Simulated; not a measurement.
# ZnS (F-43m): Sn_Zn, q = +1

How does the lattice of ZnS (F-43m) respond to Sn_Zn at charge +1, and which states lie at the filling edge? The model is a cell of 54 host atoms with 1 Zn taken out and 1 Sn put in.

Program: an electronic-structure code. Level of theory: plane-wave PAW DFT, r2SCAN; relaxation and single points of a defect supercell at fixed charge in a uniform background. Results are calculated unless marked as measured.

## 1. Starting point

The cell holds 54 atoms: 26 Zn, 27 S and 1 Sn. Cell: a = 11.435 Å, b = 11.435 Å, c = 11.435 Å, α = 60.0°, β = 60.0°, γ = 60.0°. It derives from ZnS (space group F-43m). Nearest the centre at fractional (0.667, 0.333, 0.667): Sn47 at 0.00 Å, S22 at 2.33 Å, S40 at 2.33 Å, S24 at 2.33 Å, S28 at 2.33 Å, Zn43 at 3.81 Å, Zn35 at 3.81 Å, Zn11 at 3.81 Å. The cell carries charge +1.

Screening for the image-charge correction: ε∞ = 6.09, ε0 = 9.21, computed on the host (DFPT, PBEsol, on the r2SCAN cell), and a cell off the functional's own equilibrium shifts the ionic part.

The cell's shortest repeat is 11.4 Å.

The total moment is held at 1 μB.

## 2. Relaxation, r2SCAN

Random displacements of about 0.05 Å break the site symmetry at the start, so that the relaxation can reach a distorted minimum if there is one. Forces are taken at one point at (¼, ¼, ¼). The cell holds 1 electron fewer than the neutral one, with a uniform background that keeps it neutral on the whole. The electron count is odd, so at least one spin is unpaired; this run locks the moment at 1 μB.

Input file qp1_M1.relax/input.yaml:

```yaml
crystal:
  lattice:
    - [0.0, 8.08548368, 8.08548368]
    - [8.08548368, 0.0, 8.08548368]
    - [8.08548368, 8.08548368, 0.0]
  atoms:
    - { symbol: Zn, position: [0.0, 0.0, 0.0] }
    - { symbol: S, position: [0.25, 0.25, 0.25] }
    - { symbol: Zn, position: [0.0, 0.0, 0.33333333] }
    - { symbol: S, position: [0.25, 0.25, 0.58333333] }
    - { symbol: Zn, position: [0.0, 0.0, 0.66666667] }
    - { symbol: S, position: [0.25, 0.25, 0.91666667] }
    - { symbol: Zn, position: [0.0, 0.33333333, 0.0] }
    - { symbol: S, position: [0.25, 0.58333333, 0.25] }
    - { symbol: Zn, position: [0.0, 0.33333333, 0.33333333] }
    - { symbol: S, position: [0.25, 0.58333333, 0.58333333] }
    - { symbol: Zn, position: [0.0, 0.33333333, 0.66666667] }
    - { symbol: S, position: [0.25, 0.58333333, 0.91666667] }
    - { symbol: Zn, position: [0.0, 0.66666667, 0.0] }
    - { symbol: S, position: [0.25, 0.91666667, 0.25] }
    - { symbol: Zn, position: [0.0, 0.66666667, 0.33333333] }
    - { symbol: S, position: [0.25, 0.91666667, 0.58333333] }
    - { symbol: Zn, position: [0.0, 0.66666667, 0.66666667] }
    - { symbol: S, position: [0.25, 0.91666667, 0.91666667] }
    - { symbol: Zn, position: [0.33333333, 0.0, 0.0] }
    - { symbol: S, position: [0.58333333, 0.25, 0.25] }
    - { symbol: Zn, position: [0.33333333, 0.0, 0.33333333] }
    - { symbol: S, position: [0.58333333, 0.25, 0.58333333] }
    - { symbol: Zn, position: [0.33333333, 0.0, 0.66666667] }
    - { symbol: S, position: [0.58333333, 0.25, 0.91666667] }
    - { symbol: Zn, position: [0.33333333, 0.33333333, 0.0] }
    - { symbol: S, position: [0.58333333, 0.58333333, 0.25] }
    - { symbol: Zn, position: [0.33333333, 0.33333333, 0.33333333] }
    - { symbol: S, position: [0.58333333, 0.58333333, 0.58333333] }
    - { symbol: Zn, position: [0.33333333, 0.33333333, 0.66666667] }
    - { symbol: S, position: [0.58333333, 0.58333333, 0.91666667] }
    - { symbol: Zn, position: [0.33333333, 0.66666667, 0.0] }
    - { symbol: S, position: [0.58333333, 0.91666667, 0.25] }
    - { symbol: Zn, position: [0.33333333, 0.66666667, 0.33333333] }
    - { symbol: S, position: [0.58333333, 0.91666667, 0.58333333] }
    - { symbol: Zn, position: [0.33333333, 0.66666667, 0.66666667] }
    - { symbol: S, position: [0.58333333, 0.91666667, 0.91666667] }
    - { symbol: Zn, position: [0.66666667, 0.0, 0.0] }
    - { symbol: S, position: [0.91666667, 0.25, 0.25] }
    - { symbol: Zn, position: [0.66666667, 0.0, 0.33333333] }
    - { symbol: S, position: [0.91666667, 0.25, 0.58333333] }
    - { symbol: Zn, position: [0.66666667, 0.0, 0.66666667] }
    - { symbol: S, position: [0.91666667, 0.25, 0.91666667] }
    - { symbol: Zn, position: [0.66666667, 0.33333333, 0.0] }
    - { symbol: S, position: [0.91666667, 0.58333333, 0.25] }
    - { symbol: Zn, position: [0.66666667, 0.33333333, 0.33333333] }
    - { symbol: S, position: [0.91666667, 0.58333333, 0.58333333] }
    - { symbol: Sn, position: [0.66666667, 0.33333333, 0.66666667] }
    - { symbol: S, position: [0.91666667, 0.58333333, 0.91666667] }
    - { symbol: Zn, position: [0.66666667, 0.66666667, 0.0] }
    - { symbol: S, position: [0.91666667, 0.91666667, 0.25] }
    - { symbol: Zn, position: [0.66666667, 0.66666667, 0.33333333] }
    - { symbol: S, position: [0.91666667, 0.91666667, 0.58333333] }
    - { symbol: Zn, position: [0.66666667, 0.66666667, 0.66666667] }
    - { symbol: S, position: [0.91666667, 0.91666667, 0.91666667] }
  host:
    repeats: [3, 3, 3]
    atoms:
      - { symbol: Zn, position: [0.0, 0.0, 0.0] }
      - { symbol: S, position: [0.75, 0.75, 0.75] }
total_charge: 1
basis:
  ecutwfc: 500
  xc_grid: 2
hamiltonian:
  xc: r2scan
  pseudopotentials: { kind: paw, paw: { folder: soft_1 } }
kpoints:
  mp_grid: { grid: [1, 1, 1], shift: [0.25, 0.25, 0.25] }
magnetization:
  spin_polarized: true
  initial_magnetization: 1
  spin_locking: { lock_magnetization: hard }
scf:
  occupations: { method: fixed }
  max_iter: 100
output:
  forces: true
  charged_corrections:
    epsilon: 6.09
    static_epsilon: 9.21
    defect_position: [0.666667, 0.333333, 0.666667]
relax:
  f_tol: 0.02
  max_steps: 80
  random_displacement: { amplitude: 0.05, seed: 1000 }
checkpoint:
  write: "../qp1_M1.relax.run"
  compress: false
  write_wavefunctions: true
  write_every: 100000
```

Command:

```bash
> dft run input.yaml --threads 4 --pin off --max-ram 15073MiB --backend cpu --events-out ev --progress --plain --runs-dir out
```

Numbers of over 12 decimals in the logs are rounded to 6 here.

The log of the run:

```text
[... repeated set-up lines and file paths are left out, and long positions are rounded to six places ...]
Warning: This run holds its total moment fixed (magnetization.spin_locking.lock_magnetization: hard) and mixes its density by anderson or broyden (scf.mixing.algorithm, typed or taken by auto). [...]
Engine: dft, aarch64-unknown-linux-gnu
Pseudopotentials: kind: paw
Pseudopotential: Zn, paw, valence charge 12, recommended cutoff 500 eV (meta_gga), soft_1/Zn.paw
Pseudopotential: S, paw, valence charge 6, recommended cutoff 500 eV (meta_gga), soft_1/S.paw
Pseudopotential: Sn, paw, valence charge 14, recommended cutoff 500 eV (meta_gga), soft_1/Sn.paw
Functional definition: r2SCAN
  parameter k0 = 0.174
  parameter k1 = 0.065
  parameter a1 = 4.9479
  exchange = r2scan_x(k0 = k0, k1 = k1, a1 = a1)
  correlation = r2scan_c
Crystal: 54 atoms, lattice volume = 1057.178 Å³
Basis set: ecut = 500 eV, 26813 PW (Γ), exchange–correlation on 180×180×180 points (8 copies of the dense FFT grid, shifted against one another)
Bands: 298, of which v1, the nominal top of the filled ones, is band 244 counted from 1 (243 counted from 0)
Symmetry: 1 space group operations
k-points: 1
Non-local potential: Zn, projectors of the file, l = 0: 2, l = 1: 2, l = 2: 3, l = 3: 1
Non-local potential: S, projectors of the file, l = 0: 2, l = 1: 2, l = 2: 1
Non-local potential: Sn, projectors of the file, l = 0: 2, l = 1: 2, l = 2: 2, l = 3: 1
PAW form: soft (Blöchl's): semilocal exchange-correlation on the pseudo side does not see the compensation charge
PAW frozen core: Zn, regenerated for the run's functional (the file was generated under x = pbe(κ = 0.804, μ = 0.219515), c = pbe(β = 0.066725))
PAW frozen core: S, regenerated for the run's functional (the file was generated under x = pbe(κ = 0.804, μ = 0.219515), c = pbe(β = 0.066725))
PAW frozen core: Sn, regenerated for the run's functional (the file was generated under x = pbe(κ = 0.804, μ = 0.219515), c = pbe(β = 0.066725))
PAW one-centre angular grid: Zn, 590 points (default); XC on 160 Gauss nodes
PAW one-centre angular grid: S, 302 points (default); XC on 160 Gauss nodes
PAW one-centre angular grid: Sn, 590 points (default); XC on 160 Gauss nodes
Initial density: superposition of atomic densities (chi_scale 0.1, normalization cell, long waves kept (reshape's long-wave potential 0.17 eV rms))
Starting moments: Σ|m| = 1 μB on 54 of 54 sites
Initial wavefunctions: pseudopotential atomic-orbital guess
Functional: x = r2scan, c = r2scan; τ floored in thin density (d = 2e-4 eV/Å³)
SCF iter   1: F=—  HF=-117021.396786 eV  |F-HF|=—  |Δ(HF+E_count)|=         —  Δρ=3.26e-2 (↑3.02e-2 ↓3.26e-2)  dr2=2.89e1  dr2_τ=1.03e-1  dr2_m=1.75e-2  M=1.000 μB ∫|m|=1.001 μB  β_m=1.20  ethr=3.10e-3  ⟨swp⟩=5.0  Hψ=2192  notcnv=0  defer=90
preconditioner: auto → Resta (q_TF=auto, 2.398 Å⁻¹)  ε∞=5.1  [insulator: Δε(μ)=0.626 eV  Ē_g=12.375 eV  n_scr=258 (ndim 8)  ℏωp=25.2 eV  f_vac=0.000  ε∞_Penn≈5.1]
spin=Collinear: Resta preconditioning applied to the charge; magnetization (m = ρ↑ − ρ↓) channel mixes plain (no charge-response kernel on spin).
SCF iter   2: F=—  HF=-117017.287643 eV  |F-HF|=—  |Δ(HF+E_count)|=    4.11e0  Δρ=1.72e-2 (↑1.72e-2 ↓1.71e-2)  dr2=1.02e1  dr2_τ=1.49e-2  dr2_m=4.46e-3  M=1.000 μB ∫|m|=1.054 μB  β_m=1.20  ethr=3.10e-3  ⟨swp⟩=2.0  Hψ=1085  notcnv=0  defer=102  κ⁻¹=1.0e0(r=1)
SCF iter   3: F=—  HF=-117016.443807 eV  |F-HF|=—  |Δ(HF+E_count)|=   8.44e-1  Δρ=5.95e-3 (↑5.94e-3 ↓5.95e-3)  dr2=1.53e0  dr2_τ=3.63e-3  dr2_m=1.10e-3  M=1.000 μB ∫|m|=1.186 μB  β_m=1.20  ethr=2.08e-3  ⟨swp⟩=3.5  Hψ=967  notcnv=0  defer=105  κ⁻¹=2.1e-2(r=2)
SCF iter   4: F=—  HF=-117016.393935 eV  |F-HF|=—  |Δ(HF+E_count)|=   4.99e-2  Δρ=2.37e-3 (↑2.28e-3 ↓2.37e-3)  dr2=2.01e-1  dr2_τ=1.15e-3  dr2_m=1.48e-3  M=1.000 μB ∫|m|=1.141 μB  β_m=1.20  ethr=3.15e-4  ⟨swp⟩=3.0  Hψ=1111  notcnv=0  defer=105  κ⁻¹=5.6e-3(r=3)
SCF iter   5: F=—  HF=-117016.465309 eV  |F-HF|=—  |Δ(HF+E_count)|=   7.14e-2  Δρ=1.63e-3 (↑1.63e-3 ↓1.59e-3)  dr2=7.65e-2  dr2_τ=2.57e-4  dr2_m=3.67e-4  M=1.000 μB ∫|m|=1.127 μB  β_m=1.20  ethr=4.12e-5  ⟨swp⟩=2.5  Hψ=984  notcnv=0  defer=105  κ⁻¹=2.4e-3(r=4)
SCF iter   6: F=—  HF=-117016.472359 eV  |F-HF|=—  |Δ(HF+E_count)|=   7.05e-3  Δρ=7.77e-4 (↑7.11e-4 ↓7.77e-4)  dr2=1.37e-2  dr2_τ=5.15e-5  dr2_m=2.14e-4  M=1.000 μB ∫|m|=1.126 μB  β_m=1.20  ethr=1.57e-5  ⟨swp⟩=3.5  Hψ=990  notcnv=0  defer=105  κ⁻¹=3.9e-4(r=5)
SCF iter   7: F=—  HF=-117016.469551 eV  |F-HF|=—  |Δ(HF+E_count)|=   2.81e-3  Δρ=4.16e-4 (↑4.16e-4 ↓4.13e-4)  dr2=4.60e-3  dr2_τ=1.96e-5  dr2_m=4.13e-5  M=1.000 μB ∫|m|=1.127 μB  β_m=1.20  ethr=2.81e-6  ⟨swp⟩=2.0  Hψ=923  notcnv=0  defer=105  κ⁻¹=1.3e-4(r=6)
SCF iter   8: F=—  HF=-117016.470442 eV  |F-HF|=—  |Δ(HF+E_count)|=   8.90e-4  Δρ=1.67e-4 (↑1.54e-4 ↓1.67e-4)  dr2=5.87e-4  dr2_τ=3.11e-6  dr2_m=7.60e-6  M=1.000 μB ∫|m|=1.129 μB  β_m=1.20  ethr=9.44e-7  ⟨swp⟩=2.0  Hψ=1087  notcnv=0  defer=105  κ⁻¹=1.8e-5(r=7)
SCF iter   9: F=—  HF=-117016.471502 eV  |F-HF|=—  |Δ(HF+E_count)|=   1.06e-3  Δρ=1.53e-4 (↑1.53e-4 ↓1.51e-4)  dr2=4.80e-4  dr2_τ=1.42e-6  dr2_m=3.90e-7  M=1.000 μB ∫|m|=1.129 μB  β_m=1.20  ethr=1.20e-7  ⟨swp⟩=2.0  Hψ=940  notcnv=0  defer=105  κ⁻¹=2.5e-6(r=8)
SCF iter  10: F=—  HF=-117016.471572 eV  |F-HF|=—  |Δ(HF+E_count)|=   7.00e-5  Δρ=6.24e-5 (↑6.17e-5 ↓6.24e-5)  dr2=1.08e-4  dr2_τ=2.53e-7  dr2_m=6.52e-7  M=1.000 μB ∫|m|=1.129 μB  β_m=1.20  ethr=9.85e-8  ⟨swp⟩=2.0  Hψ=773  notcnv=0  defer=105  κ⁻¹=1.8e-6(r=8)
SCF iter  11: F=—  HF=-117016.471495 eV  |F-HF|=—  |Δ(HF+E_count)|=   7.77e-5  Δρ=1.87e-5 (↑1.83e-5 ↓1.87e-5)  dr2=1.09e-5  dr2_τ=3.61e-8  dr2_m=1.23e-7  M=1.000 μB ∫|m|=1.128 μB  β_m=1.20  ethr=2.22e-8  ⟨swp⟩=2.0  Hψ=930  notcnv=0  defer=105  κ⁻¹=2.9e-6(r=8)
SCF iter  12: F=—  HF=-117016.471496 eV  |F-HF|=—  |Δ(HF+E_count)|=   1.38e-6  Δρ=1.27e-5 (↑1.26e-5 ↓1.27e-5)  dr2=2.50e-6  dr2_τ=1.24e-8  dr2_m=5.99e-8  M=1.000 μB ∫|m|=1.128 μB  β_m=1.20  ethr=2.05e-9  ⟨swp⟩=4.0  Hψ=2054  notcnv=0  κ⁻¹=1.2e-5(r=8)
SCF iter  13: F=-117016.471504 eV  HF=-117016.471503 eV  |F-HF|=1.04e-6  |Δ(HF+E_count)|=   6.94e-6  Δρ=7.24e-6 (↑7.24e-6 ↓6.96e-6)  dr2=8.81e-7  dr2_τ=3.89e-9  dr2_m=2.22e-8  M=1.000 μB ∫|m|=1.128 μB  ethr=5.14e-10  ⟨swp⟩=3.0  Hψ=1578  notcnv=0
SCF 1 converged in 13 iterations: F = -117016.471504 eV  dr2 = 8.81e-7
  greatest PAW one-centre occupation: 0.991 electrons in one spin orbital (limit 2), on the Sn atom at site 46 (counted from 0), in its partial waves of l = 2
[...]
SCF iter   5: F=—  HF=-117018.172127 eV  |F-HF|=—  |Δ(HF+E_count)|=   3.48e-5  Δρ=2.96e-5 (↑2.96e-5 ↓2.62e-5)  dr2=3.97e-5  dr2_τ=7.72e-8  dr2_m=3.18e-7  M=1.000 μB ∫|m|=1.177 μB  β_m=1.20  ethr=2.10e-8  ⟨swp⟩=2.0  Hψ=971  notcnv=0  defer=98  κ⁻¹=1.4e-3(r=4)
SCF iter   6: F=—  HF=-117018.172779 eV  |F-HF|=—  |Δ(HF+E_count)|=   6.52e-4  Δρ=1.47e-5 (↑1.32e-5 ↓1.47e-5)  dr2=9.12e-6  dr2_τ=2.81e-8  dr2_m=1.21e-7  M=1.000 μB ∫|m|=1.177 μB  β_m=1.20  ethr=8.14e-9  ⟨swp⟩=2.5  Hψ=1184  notcnv=0  defer=98  κ⁻¹=3.0e-4(r=5)
SCF iter   7: F=—  HF=-117018.172780 eV  |F-HF|=—  |Δ(HF+E_count)|=   1.49e-6  Δρ=6.56e-6 (↑5.83e-6 ↓6.56e-6)  dr2=1.81e-6  dr2_τ=5.02e-9  dr2_m=2.97e-8  M=1.000 μB ∫|m|=1.177 μB  β_m=1.20  ethr=1.87e-9  ⟨swp⟩=2.0  Hψ=985  notcnv=0  defer=98  κ⁻¹=9.2e-5(r=6)
SCF iter   8: F=—  HF=-117018.172781 eV  |F-HF|=—  |Δ(HF+E_count)|=   5.95e-7  Δρ=3.42e-6 (↑3.42e-6 ↓3.16e-6)  dr2=4.75e-7  dr2_τ=1.50e-9  dr2_m=5.56e-9  M=1.000 μB ∫|m|=1.177 μB  β_m=1.20  ethr=3.72e-10  ⟨swp⟩=2.5  Hψ=973  notcnv=0  defer=98  κ⁻¹=1.5e-5(r=7)
SCF iter   9: F=—  HF=-117018.172781 eV  |F-HF|=—  |Δ(HF+E_count)|=   2.21e-7  Δρ=1.59e-6 (↑1.51e-6 ↓1.59e-6)  dr2=1.06e-7  dr2_τ=3.44e-10  dr2_m=1.13e-9  M=1.000 μB ∫|m|=1.177 μB  β_m=1.20  ethr=9.76e-11  ⟨swp⟩=2.5  Hψ=986  notcnv=0  defer=98  κ⁻¹=3.6e-6(r=8)
SCF iter  10: F=-117018.172781 eV  HF=-117018.172781 eV  |F-HF|=1.41e-9  |Δ(HF+E_count)|=   3.88e-8  Δρ=7.87e-7 (↑7.87e-7 ↓7.31e-7)  dr2=2.76e-8  dr2_τ=8.15e-11  dr2_m=4.00e-10  M=1.000 μB ∫|m|=1.177 μB  ethr=2.05e-11  ⟨swp⟩=4.0  Hψ=2001  notcnv=0
SCF 6 converged in 10 iterations: F = -117018.172781 eV  dr2 = 2.76e-8
relax step   6: F+E_penalty+E_count = -117018.17278114 eV  Δ(F+E_penalty+E_count) = -2.505e-3 eV  max|allowed force component| = 1.507e-2 eV/Å  Δτ_max = 0.0379 Å  (10 SCF iters, accepted)
NSCF: frozen V_eff on 1 k-points
the band table was solved once a step of the walk had ended and its energy, with any forces and stress, was formed, with the checks that follow a solve (2649 applications of the Hamiltonian). They found nothing against the state; [...]
iter 1 solved again at ethr=5.68e-12 eV; its pass at ethr=3.10e-3 eV (dr2=2.76e-8 eV) is discarded
SCF iter   1: F=—  HF=-117018.172781 eV  |F-HF|=—  |Δ(HF+E_count)|=         —  Δρ=7.87e-7 (↑7.87e-7 ↓7.31e-7)  dr2=2.76e-8  dr2_τ=8.15e-11  dr2_m=4.00e-10  M=1.000 μB ∫|m|=1.177 μB  β_m=1.20  ethr=5.68e-12  ⟨swp⟩=1.0  Hψ=1656  notcnv=0
SCF iter   2: F=-117018.172781 eV  HF=-117018.172781 eV  |F-HF|=2.21e-9  |Δ(HF+E_count)|=  4.07e-10  Δρ=5.77e-7 (↑5.77e-7 ↓5.71e-7)  dr2=1.78e-8  dr2_τ=3.45e-11  dr2_m=2.05e-11  M=1.000 μB ∫|m|=1.177 μB  ethr=5.68e-12  ⟨swp⟩=3.0  Hψ=1506  notcnv=0
SCF 7 converged in 2 iterations: F = -117018.172781 eV  dr2 = 1.78e-8
NSCF: frozen V_eff on 1 k-points
the band table was solved once a step of the walk had ended and its energy, with any forces and stress, was formed, with the checks that follow a solve (1817 applications of the Hamiltonian). They found nothing against the state; [...]
SCF converged after 2 iterations
Stability not checked: this state was not tested for a lower state beside it, because the mixer in use, unlike msr1, does not test its closes by its own steps (another_mixer; see scf.mixing.algorithm and scf.lower_state_search)
Magnetization: 1.0000 μB (244.0000 up, 243.0000 down)
Absolute magnetization: 1.1695 μB (∫|ρ↑−ρ↓|, with the PAW one-centre terms)
Spin contamination: 0.0038 ħ² per cell (⟨S²⟩ above its minimum at these occupations)
Per-site moments (μB) at R_I (Å): [(1.595499681094326e-5, 0.960617), (0.00401825, 0.949753), (6.568769033212382e-6, 0.956609), [... 51 left out ...]
Free energy (F): -117018.172781 eV
Harris-Foulkes:  -117018.172781 eV  (|F-HF|=2.21e-9)
Internal energy: -117018.172781 eV  (E = F + TS)
E sigma→0 (E₀):  -117018.172781 eV
Fermi energy:    7.032774 (↑ 7.032774, ↓ 5.723919) eV
--- Per-component energies (eV) ---
  E_band       = -106.907390
  E_kinetic    = 6826.066491
  E_local      = -60223.258114  (includes V_loc(G=0)·N_el)
  E_nonlocal   = 22555.958542
  E_hartree    = 23158.402066
  E_xc         = -4197.746064
  E_vxc        = -3820.193948  (∫ρ·V_xc dr)
  E_paw        = -70877.964259  (= ΣΔE_a)
  E_vpaw       = -11948.669116  (= ΣTr[D̂ρ^β])
  E_aug_tail   = 0.001929  (compensation charges beyond the density's cutoff)
  E_vtau       = 186.382621  (kinetic-family band-sum trace: ∫τ·v_τ [+ j·A + Jᵃ·Aᵃ] dr)
  E_ewald      = -34252.656954
  E_core_change = -6.976419  (= ΣΔE_core)
  E_smearing   = -0.000000  (= −TS)
  E_closure    = 0.000000  (closes the sum)
  E_deformation_potential = 12.111671  (in the stress; not in F)
  Σ components = -117018.172781   (vs F -117018.172781, Δ=0.00e0)
--- Forces (eV/Å), atoms counted from 1 ---
  atom   1  Zn    -0.00347158    -0.00183186     0.00510034
  atom   2  S      0.00080395    -0.00257850    -0.00338086
  [... 8 atoms left out ...]
  atom  11  Zn    -0.00037908    -0.00975805    -0.01338462
  [... 10 atoms left out ...]
  atom  22  S      0.00277655    -0.00544320    -0.01505829
  [... 1 atom left out ...]
  atom  24  S      0.00709064     0.01257200    -0.00977014
  atom  25  Zn    -0.00059471     0.00507798     0.00526105
  [... 2 atoms left out ...]
  atom  28  S      0.00091644    -0.00758945     0.00699196
  [... 6 atoms left out ...]
  atom  35  Zn     0.00173066     0.00700041     0.00275639
  [... 4 atoms left out ...]
  atom  40  S      0.00872036     0.00364312     0.00728856
  [... 2 atoms left out ...]
  atom  43  Zn    -0.00885774    -0.00941311     0.00470499
  [... 3 atoms left out ...]
  atom  47  Sn    -0.01168221    -0.00086521     0.00736810
  [... 5 atoms left out ...]
  atom  53  Zn    -0.00141689     0.00417921    -0.00054455
  [... 1 atom left out ...]
  max |Σ_I F_I| component: 5.15e-4 eV/Å
--- Charged-cell corrections in eV (Makov–Payne, q = +1.000 e, ε = 9.210) ---
  F (periodic)     = -117018.172781  (uncorrected; the corrections below are reported, never added to it)
  E_corr1          = +0.221642  (monopole, q²α_M/2εL)
  F Makov-Payne    = -117017.951139  (F + E_corr1; no measured alignment; for a localised charge, not one spread in a band: unchecked)
  no potential alignment in this run, which stands beside a crystal: run the host's input off dft write-host-input, and read the two finished runs by dft place-levels (neither reads a slab, a wire or a sheet, whose cell leaves a vacuum)
--- Band table (eV) ---
  k-point 0 ↑: bands = ["-15.9452", "-15.9326", "-15.9316", "-15.8814", [... 290 left out ...] "12.9796", "12.9845", "12.9850", "13.0874"]
  k-point 0 ↓: bands = ["-15.8341", "-15.8310", "-15.8302", "-15.7690", [... 290 left out ...] "12.9892", "13.0008", "13.0012", "13.0951"]
--- Relaxed structure (6 steps of the walk, 6 accepted, 0 SCFs on fresh bases) ---
  F+E_penalty+E_count = -117018.17278114 eV   max|allowed force component| = 1.507e-2 eV/Å
  atoms:
    - { symbol: Zn, position: [0.000270, -0.001148, 0.000567] }
    - { symbol: S, position: [0.251863, 0.249440, 0.251667] }
    [... 8 atoms left out ...]
    - { symbol: Zn, position: [0.005721, 0.334555, 0.667888] }
    [... 10 atoms left out ...]
    - { symbol: S, position: [0.579977, 0.246538, 0.579933] }
    [... 1 atom left out ...]
    - { symbol: S, position: [0.574145, 0.241038, 0.941956] }
    - { symbol: Zn, position: [0.323224, 0.335345, 0.005329] }
    [... 2 atoms left out ...]
    - { symbol: S, position: [0.574067, 0.608766, 0.574289] }
    [... 6 atoms left out ...]
    - { symbol: Zn, position: [0.323222, 0.671927, 0.668726] }
    [... 4 atoms left out ...]
    - { symbol: S, position: [0.942638, 0.240602, 0.574024] }
    [... 2 atoms left out ...]
    - { symbol: Zn, position: [0.667947, 0.334613, 0.005474] }
    [... 3 atoms left out ...]
    - { symbol: Sn, position: [0.670346, 0.336681, 0.670025] }
    [... 5 atoms left out ...]
    - { symbol: Zn, position: [0.667832, 0.672027, 0.667939] }
    [... 1 atom left out ...]
```

It took 8.2 min on 4 threads of Arm Neoverse V1, shared host; peak memory 5 GiB.

The steps of the relaxation:

```csv
step,energy less that of the first step (eV),largest force component (eV/Å)
1,0.0000,2.0976
2,-1.5328,0.4126
3,-1.6479,0.2864
4,-1.6928,0.0981
5,-1.6988,0.0329
6,-1.7013,0.0151
```

The atoms that moved most (Å, from the sites as typed, ahead of the random displacement, the mean shift of all atoms taken out):

```csv
atom,dx,dy,dz,length
S40,-0.156,0.131,0.131,0.241
S28,0.128,-0.152,0.127,0.236
S24,0.128,0.126,-0.150,0.234
S22,-0.060,-0.059,-0.059,0.102
Zn9,-0.071,-0.042,0.056,0.100
Zn51,-0.043,-0.071,0.055,0.099
Zn5,-0.070,0.056,-0.042,0.099
Zn35,0.055,-0.069,-0.043,0.098
```

The largest force component ends at 0.0151 eV/Å, within the tolerance of 0.02 eV/Å. The energy fell by 1.70 eV, counted from the randomly displaced start.

Neighbours of Sn47 at the end:

```csv
atom,distance (Å)
S22,2.526
S24,2.541
S28,2.542
S40,2.544
Zn53,3.808
Zn43,3.810
Zn11,3.811
Zn5,3.901
Zn9,3.901
Zn37,3.902
Zn51,3.902
Zn35,3.903
Zn25,3.904
Zn45,3.933
Zn41,3.934
Zn29,3.935
```

(Continued in part 2 of 3.)

[Logs are printed without paths, hosts, clocks, repeated set-up lines and the standing remarks that a program may print on its own settings, such as how far it seeks lower states.]

[Hosts, paths, dates, database ids (printed as entryN), source tags and the programs' standing remarks are cut or masked in the printed files.]

[A defect's name tells the site on which it was built; relaxed atoms can leave that site.]

[For some hosts the program warned that the k-mesh of the response run may be too coarse for force constants and the static dielectric constant; such warnings are not shown here.]
